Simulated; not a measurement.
## B_Al (−1) in a 72-atom cell of AlN (P6_3mc)

One charge state (−1) of a substitutional impurity in AlN (P6_3mc), run in a cell of 72 host atoms with 1 Al taken out and 1 B put in.

Method: plane-wave PAW DFT, r2SCAN; relaxation and single points of a defect supercell at fixed charge in a uniform background.

## 1. Set-up

The cell holds 72 atoms: 35 Al, 36 N and 1 B. Its edges and angles: a = 9.320 Å, b = 9.320 Å, c = 9.956 Å, α = 90.0°, β = 90.0°, γ = 120.0°. It derives from AlN (space group P6_3mc). Nearest the centre at fractional (0.444, 0.556, 0.500): B34 at 0.00 Å, N11 at 1.89 Å, N43 at 1.89 Å, N35 at 1.89 Å, N40 at 1.90 Å, Al9 at 3.07 Å, Al13 at 3.07 Å, Al41 at 3.07 Å. The cell carries charge −1.

Coordinates:

```xyz
72
Lattice="9.3196 0.0000 0.0000 -4.6598 8.0710 0.0000 0.0000 0.0000 9.9565" Properties=species:S:1:pos:R:3 pbc="T T T"
Al    1.5533    0.8968    2.4852
Al    0.0000    1.7936    4.9743
N     1.5533    0.8968    4.3848
N     0.0000    1.7936    1.8957
Al    1.5533    0.8968    7.4634
Al    0.0000    1.7936    9.9525
N     1.5533    0.8968    9.3631
N     0.0000    1.7936    6.8739
Al    0.0000    3.5871    2.4852
Al   -1.5533    4.4839    4.9743
N     0.0000    3.5871    4.3848
N    -1.5533    4.4839    1.8957
Al    0.0000    3.5871    7.4634
Al   -1.5533    4.4839    9.9525
N     0.0000    3.5871    9.3631
N    -1.5533    4.4839    6.8739
Al   -1.5533    6.2774    2.4852
Al   -3.1065    7.1742    4.9743
N    -1.5533    6.2774    4.3848
N    -3.1065    7.1742    1.8957
Al   -1.5533    6.2774    7.4634
Al   -3.1065    7.1742    9.9525
N    -1.5533    6.2774    9.3631
N    -3.1065    7.1742    6.8739
Al    4.6598    0.8968    2.4852
Al    3.1065    1.7936    4.9743
N     4.6598    0.8968    4.3848
N     3.1065    1.7936    1.8957
Al    4.6598    0.8968    7.4634
Al    3.1065    1.7936    9.9525
N     4.6598    0.8968    9.3631
N     3.1065    1.7936    6.8739
Al    3.1065    3.5871    2.4852
B     1.5533    4.4839    4.9743
N     3.1065    3.5871    4.3848
N     1.5533    4.4839    1.8957
Al    3.1065    3.5871    7.4634
Al    1.5533    4.4839    9.9525
N     3.1065    3.5871    9.3631
N     1.5533    4.4839    6.8739
Al    1.5533    6.2774    2.4852
Al    0.0000    7.1742    4.9743
N     1.5533    6.2774    4.3848
N     0.0000    7.1742    1.8957
Al    1.5533    6.2774    7.4634
Al    0.0000    7.1742    9.9525
N     1.5533    6.2774    9.3631
N     0.0000    7.1742    6.8739
Al    7.7663    0.8968    2.4852
Al    6.2130    1.7936    4.9743
N     7.7663    0.8968    4.3848
N     6.2130    1.7936    1.8957
Al    7.7663    0.8968    7.4634
Al    6.2130    1.7936    9.9525
N     7.7663    0.8968    9.3631
N     6.2130    1.7936    6.8739
Al    6.2130    3.5871    2.4852
Al    4.6598    4.4839    4.9743
N     6.2130    3.5871    4.3848
N     4.6598    4.4839    1.8957
Al    6.2130    3.5871    7.4634
Al    4.6598    4.4839    9.9525
N     6.2130    3.5871    9.3631
N     4.6598    4.4839    6.8739
Al    4.6598    6.2774    2.4852
Al    3.1065    7.1742    4.9743
N     4.6598    6.2774    4.3848
N     3.1065    7.1742    1.8957
Al    4.6598    6.2774    7.4634
Al    3.1065    7.1742    9.9525
N     4.6598    6.2774    9.3631
N     3.1065    7.1742    6.8739
```

Screening for the image-charge correction: ε∞ = (4.49, 4.49, 4.72), ε0 = (8.15, 8.15, 9.65), computed on the host (DFPT, PBEsol, on the r2SCAN cell), and a cell off the functional's own equilibrium shifts the ionic part.

The cell's shortest repeat is 9.3 Å.

The run is spin-polarised, with the moment locked to 1 μB.

## 2. Relaxing the atoms, r2SCAN

Each atom starts 0.05 Å or so off its site in a random direction: a symmetric start keeps its symmetry, and would miss off-centre moves and Jahn–Teller distortions. Forces are taken at one point at (¼, ¼, ¼). The cell holds 1 electron more than the neutral one, with a uniform background that keeps it neutral on the whole. The electron count is odd, so at least one spin is unpaired; this run locks the moment at 1 μB.

qm1_M1.relax/input.yaml

```yaml
crystal:
  lattice:
    - [9.31956554, 9.0e-08, 0.0]
    - [-4.65978284, 8.07098046, 0.0]
    - [0.0, 0.0, 9.95647772]
  atoms:
    - { symbol: Al, position: [0.22222222, 0.11111111, 0.24960167] }
    - { symbol: Al, position: [0.11111111, 0.22222222, 0.49960167] }
    - { symbol: "N", position: [0.22222222, 0.11111111, 0.44039833] }
    - { symbol: "N", position: [0.11111111, 0.22222222, 0.19039833] }
    - { symbol: Al, position: [0.22222222, 0.11111111, 0.74960167] }
    - { symbol: Al, position: [0.11111111, 0.22222222, 0.99960167] }
    - { symbol: "N", position: [0.22222222, 0.11111111, 0.94039833] }
    - { symbol: "N", position: [0.11111111, 0.22222222, 0.69039833] }
    - { symbol: Al, position: [0.22222222, 0.44444444, 0.24960167] }
    - { symbol: Al, position: [0.11111111, 0.55555556, 0.49960167] }
    - { symbol: "N", position: [0.22222222, 0.44444444, 0.44039833] }
    - { symbol: "N", position: [0.11111111, 0.55555556, 0.19039833] }
    - { symbol: Al, position: [0.22222222, 0.44444444, 0.74960167] }
    - { symbol: Al, position: [0.11111111, 0.55555556, 0.99960167] }
    - { symbol: "N", position: [0.22222222, 0.44444444, 0.94039833] }
    - { symbol: "N", position: [0.11111111, 0.55555556, 0.69039833] }
    - { symbol: Al, position: [0.22222222, 0.77777778, 0.24960167] }
    - { symbol: Al, position: [0.11111111, 0.88888889, 0.49960167] }
    - { symbol: "N", position: [0.22222222, 0.77777778, 0.44039833] }
    - { symbol: "N", position: [0.11111111, 0.88888889, 0.19039833] }
    - { symbol: Al, position: [0.22222222, 0.77777778, 0.74960167] }
    - { symbol: Al, position: [0.11111111, 0.88888889, 0.99960167] }
    - { symbol: "N", position: [0.22222222, 0.77777778, 0.94039833] }
    - { symbol: "N", position: [0.11111111, 0.88888889, 0.69039833] }
    - { symbol: Al, position: [0.55555556, 0.11111111, 0.24960167] }
    - { symbol: Al, position: [0.44444444, 0.22222222, 0.49960167] }
    - { symbol: "N", position: [0.55555556, 0.11111111, 0.44039833] }
    - { symbol: "N", position: [0.44444444, 0.22222222, 0.19039833] }
    - { symbol: Al, position: [0.55555556, 0.11111111, 0.74960167] }
    - { symbol: Al, position: [0.44444444, 0.22222222, 0.99960167] }
    - { symbol: "N", position: [0.55555556, 0.11111111, 0.94039833] }
    - { symbol: "N", position: [0.44444444, 0.22222222, 0.69039833] }
    - { symbol: Al, position: [0.55555556, 0.44444444, 0.24960167] }
    - { symbol: B, position: [0.44444444, 0.55555556, 0.49960167] }
    - { symbol: "N", position: [0.55555556, 0.44444444, 0.44039833] }
    - { symbol: "N", position: [0.44444444, 0.55555556, 0.19039833] }
    - { symbol: Al, position: [0.55555556, 0.44444444, 0.74960167] }
    - { symbol: Al, position: [0.44444444, 0.55555556, 0.99960167] }
    - { symbol: "N", position: [0.55555556, 0.44444444, 0.94039833] }
    - { symbol: "N", position: [0.44444444, 0.55555556, 0.69039833] }
    - { symbol: Al, position: [0.55555556, 0.77777778, 0.24960167] }
    - { symbol: Al, position: [0.44444444, 0.88888889, 0.49960167] }
    - { symbol: "N", position: [0.55555556, 0.77777778, 0.44039833] }
    - { symbol: "N", position: [0.44444444, 0.88888889, 0.19039833] }
    - { symbol: Al, position: [0.55555556, 0.77777778, 0.74960167] }
    - { symbol: Al, position: [0.44444444, 0.88888889, 0.99960167] }
    - { symbol: "N", position: [0.55555556, 0.77777778, 0.94039833] }
    - { symbol: "N", position: [0.44444444, 0.88888889, 0.69039833] }
    - { symbol: Al, position: [0.88888889, 0.11111111, 0.24960167] }
    - { symbol: Al, position: [0.77777778, 0.22222222, 0.49960167] }
    - { symbol: "N", position: [0.88888889, 0.11111111, 0.44039833] }
    - { symbol: "N", position: [0.77777778, 0.22222222, 0.19039833] }
    - { symbol: Al, position: [0.88888889, 0.11111111, 0.74960167] }
    - { symbol: Al, position: [0.77777778, 0.22222222, 0.99960167] }
    - { symbol: "N", position: [0.88888889, 0.11111111, 0.94039833] }
    - { symbol: "N", position: [0.77777778, 0.22222222, 0.69039833] }
    - { symbol: Al, position: [0.88888889, 0.44444444, 0.24960167] }
    - { symbol: Al, position: [0.77777778, 0.55555556, 0.49960167] }
    - { symbol: "N", position: [0.88888889, 0.44444444, 0.44039833] }
    - { symbol: "N", position: [0.77777778, 0.55555556, 0.19039833] }
    - { symbol: Al, position: [0.88888889, 0.44444444, 0.74960167] }
    - { symbol: Al, position: [0.77777778, 0.55555556, 0.99960167] }
    - { symbol: "N", position: [0.88888889, 0.44444444, 0.94039833] }
    - { symbol: "N", position: [0.77777778, 0.55555556, 0.69039833] }
    - { symbol: Al, position: [0.88888889, 0.77777778, 0.24960167] }
    - { symbol: Al, position: [0.77777778, 0.88888889, 0.49960167] }
    - { symbol: "N", position: [0.88888889, 0.77777778, 0.44039833] }
    - { symbol: "N", position: [0.77777778, 0.88888889, 0.19039833] }
    - { symbol: Al, position: [0.88888889, 0.77777778, 0.74960167] }
    - { symbol: Al, position: [0.77777778, 0.88888889, 0.99960167] }
    - { symbol: "N", position: [0.88888889, 0.77777778, 0.94039833] }
    - { symbol: "N", position: [0.77777778, 0.88888889, 0.69039833] }
  host:
    repeats: [3, 3, 2]
    atoms:
      - { symbol: Al, position: [0.66666667, 0.33333333, 0.49920333] }
      - { symbol: Al, position: [0.33333333, 0.66666667, 0.99920333] }
      - { symbol: "N", position: [0.66666667, 0.33333333, 0.88079667] }
      - { symbol: "N", position: [0.33333333, 0.66666667, 0.38079667] }
total_charge: -1
basis:
  ecutwfc: 500
  xc_grid: 2
hamiltonian:
  xc: r2scan
  pseudopotentials: { kind: paw, paw: { folder: soft_1 } }
kpoints:
  mp_grid: { grid: [1, 1, 1], shift: [0.25, 0.25, 0.25] }
magnetization:
  spin_polarized: true
  initial_magnetization: 1
  spin_locking: { lock_magnetization: hard }
scf:
  occupations: { method: fixed }
  max_iter: 100
output:
  forces: true
  charged_corrections:
    epsilon: [4.49, 4.49, 4.72]
    static_epsilon: [8.15, 8.15, 9.65]
    defect_position: [0.444444, 0.555556, 0.499602]
relax:
  f_tol: 0.02
  max_steps: 80
  random_displacement: { amplitude: 0.05, seed: 2510 }
checkpoint:
  write: "../qm1_M1.relax.run"
  compress: false
  write_wavefunctions: true
  write_every: 100000
```

Started as:

```console
dft run input.yaml --threads 4 --pin off --max-ram 7536MiB --backend cpu --events-out ev --progress --plain --runs-dir out
```

Numbers of over 12 decimals in the logs are rounded to 6 here.

Log:

```text
[... repeated set-up lines and file paths are left out, and long positions are rounded to six places ...]
Warning: This run holds its total moment fixed (magnetization.spin_locking.lock_magnetization: hard) and mixes its density by anderson or broyden (scf.mixing.algorithm, typed or taken by auto). [...]
Engine: dft, aarch64-unknown-linux-gnu
Pseudopotentials: kind: paw
Pseudopotential: Al, paw, valence charge 3, recommended cutoff 500 eV (meta_gga), soft_1/Al.paw
Pseudopotential: N, paw, valence charge 5, recommended cutoff 500 eV (meta_gga), soft_1/N.paw
Pseudopotential: B, paw, valence charge 3, recommended cutoff 500 eV (meta_gga), soft_1/B.paw
Functional definition: r2SCAN
  parameter k0 = 0.174
  parameter k1 = 0.065
  parameter a1 = 4.9479
  exchange = r2scan_x(k0 = k0, k1 = k1, a1 = a1)
  correlation = r2scan_c
Crystal: 72 atoms, lattice volume = 748.907 Å³
Basis set: ecut = 500 eV, 18913 PW (Γ), exchange–correlation on 144×144×150 points (8 copies of the dense FFT grid, shifted against one another)
Bands: 217, of which v1, the nominal top of the filled ones, is band 145 counted from 1 (144 counted from 0)
Symmetry: 1 space group operations
k-points: 1
Non-local potential: Al, projectors of the file, l = 0: 2, l = 1: 2, l = 2: 1
Non-local potential: N, projectors of the file, l = 0: 2, l = 1: 2, l = 2: 1
Non-local potential: B, projectors of the file, l = 0: 2, l = 1: 2, l = 2: 1
PAW form: soft (Blöchl's): semilocal exchange-correlation on the pseudo side does not see the compensation charge
PAW frozen core: Al, regenerated for the run's functional (the file was generated under x = pbe(κ = 0.804, μ = 0.219515), c = pbe(β = 0.066725))
PAW frozen core: N, regenerated for the run's functional (the file was generated under x = pbe(κ = 0.804, μ = 0.219515), c = pbe(β = 0.066725))
PAW frozen core: B, regenerated for the run's functional (the file was generated under x = pbe(κ = 0.804, μ = 0.219515), c = pbe(β = 0.066725))
PAW one-centre angular grid: Al, 302 points (default); XC on 160 Gauss nodes
PAW one-centre angular grid: N, 302 points (default); XC on 160 Gauss nodes
PAW one-centre angular grid: B, 302 points (default); XC on 223 of its mesh's 2233 points in the sphere
Initial density: superposition of atomic densities (chi_scale 0.1, normalization cell, long waves kept (reshape's long-wave potential 0.14 eV rms))
Starting moments: Σ|m| = 1 μB on 72 of 72 sites
Initial wavefunctions: pseudopotential atomic-orbital guess
Functional: x = r2scan, c = r2scan; τ floored in thin density (d = 2e-4 eV/Å³)
SCF iter   1: F=—  HF=-33058.934701 eV  |F-HF|=—  |Δ(HF+E_count)|=         —  Δρ=6.56e-2 (↑6.55e-2 ↓6.56e-2)  dr2=1.60e2  dr2_τ=4.71e0  dr2_m=3.52e-3  M=1.000 μB ∫|m|=1.001 μB  β_m=1.20  ethr=3.10e-3  ⟨swp⟩=4.0  Hψ=1374  notcnv=0  defer=134
preconditioner: auto → Resta (q_TF=auto, 2.328 Å⁻¹)  ε∞=3.3  [insulator: Δε(μ)=0.695 eV  Ē_g=15.186 eV  n_scr=156 (ndim 8)  ℏωp=23.1 eV  f_vac=0.000  ε∞_Penn≈3.3]
spin=Collinear: Resta preconditioning applied to the charge; magnetization (m = ρ↑ − ρ↓) channel mixes plain (no charge-response kernel on spin).
SCF iter   2: F=—  HF=-33027.537869 eV  |F-HF|=—  |Δ(HF+E_count)|=    3.14e1  Δρ=3.41e-2 (↑3.41e-2 ↓3.40e-2)  dr2=4.28e1  dr2_τ=3.61e-1  dr2_m=1.22e-3  M=1.000 μB ∫|m|=1.058 μB  β_m=1.20  ethr=3.10e-3  ⟨swp⟩=3.0  Hψ=756  notcnv=0  defer=139  κ⁻¹=1.0e0(r=1)
SCF iter   3: F=—  HF=-33023.777935 eV  |F-HF|=—  |Δ(HF+E_count)|=    3.76e0  Δρ=1.77e-2 (↑1.77e-2 ↓1.74e-2)  dr2=5.59e0  dr2_τ=5.99e-2  dr2_m=7.38e-3  M=1.000 μB ∫|m|=1.090 μB  β_m=1.20  ethr=3.10e-3  ⟨swp⟩=3.0  Hψ=841  notcnv=0  defer=134  κ⁻¹=6.1e-2(r=2)
SCF iter   4: F=—  HF=-33024.411152 eV  |F-HF|=—  |Δ(HF+E_count)|=   6.33e-1  Δρ=1.19e-2 (↑1.19e-2 ↓1.18e-2)  dr2=2.20e0  dr2_τ=2.99e-2  dr2_m=1.22e-3  M=1.000 μB ∫|m|=1.140 μB  β_m=1.20  ethr=1.93e-3  ⟨swp⟩=2.0  Hψ=386  notcnv=0  defer=138  κ⁻¹=6.0e-3(r=3)
SCF iter   5: F=—  HF=-33024.571475 eV  |F-HF|=—  |Δ(HF+E_count)|=   1.60e-1  Δρ=1.63e-3 (↑1.50e-3 ↓1.63e-3)  dr2=3.93e-2  dr2_τ=9.55e-4  dr2_m=4.24e-3  M=1.000 μB ∫|m|=1.188 μB  β_m=1.20  ethr=7.60e-4  ⟨swp⟩=2.5  Hψ=529  notcnv=0  defer=140  κ⁻¹=3.9e-4(r=4)
SCF iter   6: F=—  HF=-33024.598735 eV  |F-HF|=—  |Δ(HF+E_count)|=   2.73e-2  Δρ=1.09e-3 (↑1.09e-3 ↓1.01e-3)  dr2=2.17e-2  dr2_τ=3.12e-4  dr2_m=8.90e-4  M=1.000 μB ∫|m|=1.148 μB  β_m=1.20  ethr=1.36e-5  ⟨swp⟩=3.5  Hψ=636  notcnv=0  defer=141  κ⁻¹=9.7e-5(r=5)
SCF iter   7: F=—  HF=-33024.602495 eV  |F-HF|=—  |Δ(HF+E_count)|=   3.76e-3  Δρ=5.83e-4 (↑5.83e-4 ↓5.73e-4)  dr2=6.75e-3  dr2_τ=1.10e-4  dr2_m=9.04e-5  M=1.000 μB ∫|m|=1.133 μB  β_m=1.20  ethr=7.50e-6  ⟨swp⟩=3.5  Hψ=562  notcnv=0  defer=141  κ⁻¹=3.4e-5(r=6)
SCF iter   8: F=—  HF=-33024.602831 eV  |F-HF|=—  |Δ(HF+E_count)|=   3.36e-4  Δρ=2.98e-4 (↑2.98e-4 ↓2.96e-4)  dr2=1.83e-3  dr2_τ=2.28e-5  dr2_m=3.43e-5  M=1.000 μB ∫|m|=1.129 μB  β_m=1.20  ethr=2.34e-6  ⟨swp⟩=2.0  Hψ=663  notcnv=0  defer=141  κ⁻¹=6.7e-6(r=7)
SCF iter   9: F=—  HF=-33024.603226 eV  |F-HF|=—  |Δ(HF+E_count)|=   3.95e-4  Δρ=1.46e-4 (↑1.46e-4 ↓1.46e-4)  dr2=5.72e-4  dr2_τ=5.56e-6  dr2_m=5.47e-6  M=1.000 μB ∫|m|=1.128 μB  β_m=1.20  ethr=6.33e-7  ⟨swp⟩=2.5  Hψ=526  notcnv=0  defer=141  κ⁻¹=2.7e-6(r=8)
[...]
relax step   9: F+E_penalty+E_count = -33027.93694953 eV  Δ(F+E_penalty+E_count) = -2.684e-4 eV  max|allowed force component| = 7.751e-3 eV/Å  Δτ_max = 0.0037 Å  (8 SCF iters, accepted)
NSCF: frozen V_eff on 1 k-points
the band table was solved once a step of the walk had ended and its energy, with any forces and stress, was formed, with the checks that follow a solve (2352 applications of the Hamiltonian). They found nothing against the state; [...]
iter 1 solved again at ethr=2.41e-12 eV; its pass at ethr=3.10e-3 eV (dr2=6.96e-9 eV) is discarded
SCF iter   1: F=—  HF=-33027.936950 eV  |F-HF|=—  |Δ(HF+E_count)|=         —  Δρ=5.64e-7 (↑5.64e-7 ↓5.24e-7)  dr2=6.94e-9  dr2_τ=5.27e-11  dr2_m=7.60e-11  M=1.000 μB ∫|m|=1.109 μB  β_m=1.20  ethr=2.41e-12  ⟨swp⟩=1.0  Hψ=1208  notcnv=0
SCF iter   2: F=-33027.936950 eV  HF=-33027.936950 eV  |F-HF|=1.87e-9  |Δ(HF+E_count)|=   1.91e-9  Δρ=4.15e-7 (↑4.15e-7 ↓3.99e-7)  dr2=4.19e-9  dr2_τ=2.58e-11  dr2_m=4.44e-12  M=1.000 μB ∫|m|=1.109 μB  ethr=2.40e-12  ⟨swp⟩=2.5  Hψ=732  notcnv=0
SCF 10 converged in 2 iterations: F = -33027.936950 eV  dr2 = 4.19e-9
NSCF: frozen V_eff on 1 k-points
the band table was solved once a step of the walk had ended and its energy, with any forces and stress, was formed, with the checks that follow a solve (1561 applications of the Hamiltonian). They found nothing against the state; [...]
SCF converged after 2 iterations
Stability not checked: this state was not tested for a lower state beside it, because the mixer in use, unlike msr1, does not test its closes by its own steps (another_mixer; see scf.mixing.algorithm and scf.lower_state_search)
Magnetization: 1.0000 μB (145.0000 up, 144.0000 down)
Absolute magnetization: 1.1122 μB (∫|ρ↑−ρ↓|, with the PAW one-centre terms)
Spin contamination: 0.0035 ħ² per cell (⟨S²⟩ above its minimum at these occupations)
Per-site moments (μB) at R_I (Å): [(0.0011705, 0.766458), (0.00130548, 0.781548), (-0.000615279, 0.778377), [... 69 left out ...]
Free energy (F): -33027.936950 eV
Harris-Foulkes:  -33027.936950 eV  (|F-HF|=1.87e-9)
Internal energy: -33027.936950 eV  (E = F + TS)
E sigma→0 (E₀):  -33027.936950 eV
Fermi energy:    11.190950 (↑ 11.190950, ↓ 6.708817) eV
--- Per-component energies (eV) ---
  E_band       = 394.972794
  E_kinetic    = 5696.868994
  E_local      = -7643.789078  (includes V_loc(G=0)·N_el)
  E_nonlocal   = 1567.516898
  E_hartree    = 2843.786941
  E_xc         = -3465.854260
  E_vxc        = -4258.679714  (∫ρ·V_xc dr)
  E_paw        = -21381.541934  (= ΣΔE_a)
  E_vpaw       = -882.372537  (= ΣTr[D̂ρ^β])
  E_aug_tail   = 0.000417  (compensation charges beyond the density's cutoff)
  E_vtau       = 227.853840  (kinetic-family band-sum trace: ∫τ·v_τ [+ j·A + Jᵃ·Aᵃ] dr)
  E_ewald      = -10641.738369
  E_core_change = -3.186559  (= ΣΔE_core)
  E_smearing   = -0.000000  (= −TS)
  E_closure    = -0.000000  (closes the sum)
  E_deformation_potential = -17.090309  (in the stress; not in F)
  Σ components = -33027.936950   (vs F -33027.936950, Δ=0.00e0)
--- Forces (eV/Å), atoms counted from 1 ---
  atom   1  Al     0.00023239    -0.00128283    -0.00201849
  atom   2  Al    -0.00047258     0.00303287    -0.00026382
  [... 6 atoms left out ...]
  atom   9  Al    -0.00252729    -0.00243533     0.00124798
  [... 1 atom left out ...]
  atom  11  N     -0.00366945    -0.00179813    -0.00123519
  [... 1 atom left out ...]
  atom  13  Al    -0.00041039     0.00017558    -0.00105761
  [... 20 atoms left out ...]
  atom  34  B      0.00571441     0.00169209    -0.00524706
  atom  35  N     -0.00337550     0.00160286     0.00105753
  [... 1 atom left out ...]
  atom  37  Al     0.00051310     0.00091971    -0.00294708
  [... 2 atoms left out ...]
  atom  40  N      0.00019416    -0.00094263     0.00216166
  atom  41  Al    -0.00002895    -0.00034430    -0.00011100
  [... 1 atom left out ...]
  atom  43  N     -0.00168265    -0.00101807    -0.00031088
  [... 1 atom left out ...]
  atom  45  Al     0.00104489     0.00076617    -0.00186570
  [... 27 atoms left out ...]
  max |Σ_I F_I| component: 5.37e-2 eV/Å
--- Charged-cell corrections in eV (Makov–Payne, q = -1.000 e, ε = [8.150, 8.150, 9.650]) ---
  F (periodic)     = -33027.936950  (uncorrected; the corrections below are reported, never added to it)
  E_corr1          = +0.262777  (monopole, q²α_M/2ε̄L, of the cell on which ε is isotropic)
  F Makov-Payne    = -33027.674172  (F + E_corr1; no measured alignment; for a localised charge, not one spread in a band: unchecked)
  no potential alignment in this run, which stands beside a crystal: run the host's input off dft write-host-input, and read the two finished runs by dft place-levels (neither reads a slab, a wire or a sheet, whose cell leaves a vacuum)
--- Band table (eV) ---
  k-point 0 ↑: bands = ["-8.9486", "-8.6539", "-8.5152", "-8.3962", [... 209 left out ...] "17.7414", "17.7935", "18.0552", "18.2062"]
  k-point 0 ↓: bands = ["-8.9300", "-8.6353", "-8.5021", "-8.3863", [... 209 left out ...] "17.7572", "17.8108", "18.0905", "18.2517"]
--- Relaxed structure (9 steps of the walk, 8 accepted, 0 SCFs on fresh bases) ---
  F+E_penalty+E_count = -33027.93694953 eV   max|allowed force component| = 7.751e-3 eV/Å
  atoms:
    - { symbol: Al, position: [0.223020, 0.111358, 0.247852] }
    - { symbol: Al, position: [0.114252, 0.228206, 0.496493] }
    [... 6 atoms left out ...]
    - { symbol: Al, position: [0.211948, 0.440045, 0.259186] }
    [... 1 atom left out ...]
    - { symbol: N, position: [0.257665, 0.461892, 0.453258] }
    [... 1 atom left out ...]
    - { symbol: Al, position: [0.225059, 0.445869, 0.740867] }
    [... 20 atoms left out ...]
    - { symbol: B, position: [0.445517, 0.555451, 0.504637] }
    - { symbol: N, position: [0.543834, 0.457001, 0.447699] }
    [... 1 atom left out ...]
    - { symbol: Al, position: [0.554695, 0.445949, 0.745224] }
    [... 2 atoms left out ...]
    - { symbol: N, position: [0.447106, 0.556611, 0.672228] }
    - { symbol: Al, position: [0.552103, 0.771144, 0.253522] }
    [... 1 atom left out ...]
    - { symbol: N, position: [0.543959, 0.754156, 0.447517] }
    [... 1 atom left out ...]
    - { symbol: Al, position: [0.554693, 0.775431, 0.744991] }
    [... 27 atoms left out ...]
```

Wall time 4.9 min (4 threads of Arm Neoverse V1, shared host); peak memory 2.7 GiB.

(Part 1 of 2 ends here.)

[Logs are printed without paths, hosts, clocks, repeated set-up lines and the standing remarks that a program may print on its own settings, such as how far it seeks lower states.]

[Hosts, paths, dates, database ids (printed as entryN), source tags and the programs' standing remarks are cut or masked in the printed files.]

[A defect's name tells the site on which it was built; relaxed atoms can leave that site.]

[For some hosts the program warned that the k-mesh of the response run may be too coarse for force constants and the static dielectric constant; such warnings are not shown here.]
